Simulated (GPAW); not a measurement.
KAgF3 (Cmmm), F K edge of atom 3, with 2 Ag at 2.08 Å (linear, site symmetry mmm). Method: GPAW, PBE, excited-electron core hole (neutral cell), 10-atom cell with 6.1 Å between holes, 5×5×5 k points, dipole transitions, Gaussian full width 0.9 eV up to 4 eV, rising linearly to 3.5 eV at 25 eV.

```xyz
5
Lattice="3.0930 -3.1350 0.0000 3.0930 3.1350 0.0000 0.0000 0.0000 4.1500" Properties=species:S:1:pos:R:3 pbc="T T T"
Ag    3.0930    0.0000    0.0000
K     0.0000    0.0000    2.0750
F     3.0930    0.0000    2.0750
F     1.5465    1.5675    0.0000
F     1.5465   -1.5675    0.0000
```

Energy from the lowest empty level; a common scale on which the isotropic spectrum has a mean of 1 over the first 20 eV.

| E (eV) | curve 1 | curve 2 | curve 3 |
| --- | --- | --- | --- |
| -2.00 | 0.00 | 0.00 | 0.00 |
| -1.25 | 0.00 | 0.00 | 0.01 |
| -0.50 | 0.00 | 0.00 | 0.61 |
| 0.25 | 0.00 | 0.00 | 1.61 |
| 1.00 | 0.00 | 0.00 | 0.12 |
| 1.75 | 0.01 | 0.01 | 0.03 |
| 2.50 | 0.05 | 0.05 | 0.16 |
| 3.25 | 0.12 | 0.11 | 0.42 |
| 4.00 | 0.24 | 0.24 | 1.20 |
| 4.75 | 0.54 | 0.55 | 2.64 |
| 5.50 | 1.52 | 1.55 | 2.38 |
| 6.25 | 2.58 | 2.62 | 1.38 |
| 7.00 | 2.24 | 2.14 | 1.34 |
| 7.75 | 1.37 | 1.26 | 2.19 |
| 8.50 | 1.01 | 0.99 | 2.50 |
| 9.25 | 1.08 | 1.06 | 1.98 |
| 10.00 | 1.09 | 1.07 | 1.17 |
| 10.75 | 0.92 | 0.92 | 0.97 |
| 11.50 | 0.73 | 0.72 | 1.36 |
| 12.25 | 0.49 | 0.49 | 1.53 |
| 13.00 | 0.35 | 0.37 | 1.19 |
| 13.75 | 0.35 | 0.40 | 0.77 |
| 14.50 | 0.54 | 0.61 | 0.53 |
| 15.25 | 0.97 | 1.10 | 0.42 |
| 16.00 | 1.55 | 1.70 | 0.39 |
| 16.75 | 1.98 | 2.07 | 0.44 |
| 17.50 | 2.06 | 2.04 | 0.54 |
| 18.25 | 1.79 | 1.66 | 0.60 |
| 19.00 | 1.33 | 1.20 | 0.58 |
| 19.75 | 0.93 | 0.86 | 0.50 |
| 20.50 | 0.73 | 0.69 | 0.43 |
| 21.25 | 0.70 | 0.68 | 0.43 |
| 22.00 | 0.79 | 0.78 | 0.53 |
| 22.75 | 0.96 | 0.93 | 0.70 |
| 23.50 | 1.16 | 1.12 | 0.91 |
| 24.25 | 1.36 | 1.30 | 1.11 |
| 25.00 | 1.50 | 1.45 | 1.26 |
| 25.75 | 1.56 | 1.54 | 1.33 |
| 26.50 | 1.55 | 1.57 | 1.32 |
| 27.25 | 1.50 | 1.57 | 1.29 |
| 28.00 | 1.45 | 1.56 | 1.34 |
| 28.75 | 1.40 | 1.52 | 1.51 |
| 29.50 | 1.35 | 1.45 | 1.81 |
| 30.25 | 1.28 | 1.35 | 2.15 |
| 31.00 | 1.21 | 1.25 | 2.41 |
| 31.75 | 1.17 | 1.18 | 2.47 |

**Question.** The curves are for the electric vector along different Cartesian axes of the cell as given, averaged over the symmetry-equivalent atoms. Which is which?

Curve 1: along x, main maxima 6.4 eV (2.63), 9.6 eV (1.12) and 17.3 eV (2.08). Curve 2: along y, main maxima 6.4 eV (2.65), 9.7 eV (1.09) and 17.1 eV (2.11). Curve 3: along z, main maxima 0.1 eV (1.78), 5.0 eV (2.86) and 8.4 eV (2.51). A K edge sees empty p states on the absorber. Each direction probes the empty orbitals that point along it. The primitive cell holds an odd number of electrons, so a spin-paired run has to come out metallic; that is right for a metal, but some such compounds are magnetic or distorted insulators. The crystal has 2 inequivalent F sites and not all are shown here, while a measurement adds them all.

Measured cost of the runs behind these results (GPAW, PBE, KAgF3, cutoff 500 eV), all on 4 MPI ranks of Intel Xeon Platinum 8488C (Sapphire Rapids), shared host:

| run | atoms | k-mesh | spectrum's k-mesh | empty bands | core hole | wall time |
| --- | --- | --- | --- | --- | --- | --- |
| SCF | 5 | 6×6×6 | – | – | – | 15 s |
| core-level spectrum | 10 | 4×4×4 | 5×5×5 | 99 | XCH | 66 s |

[Banner, clock and machine lines of the logs are left out without a mark of their own.]

[Logs are printed without paths, hosts, clocks, repeated set-up lines and the standing remarks that a program may print on its own settings, such as how far it seeks lower states.]

[Hosts, paths, dates, database ids (printed as entryN), source tags and the programs' standing remarks are cut or masked in the printed files.]

[Lists of maxima count a maximum above −3 eV only where it reaches 4 % of the highest in the window and stands out from its surroundings by 2 % of it (1.5 % where it reaches 55 %); shoulders and weaker maxima are passed over, and of the rest the first, up to two pre-edge ones and the few strongest are named.]
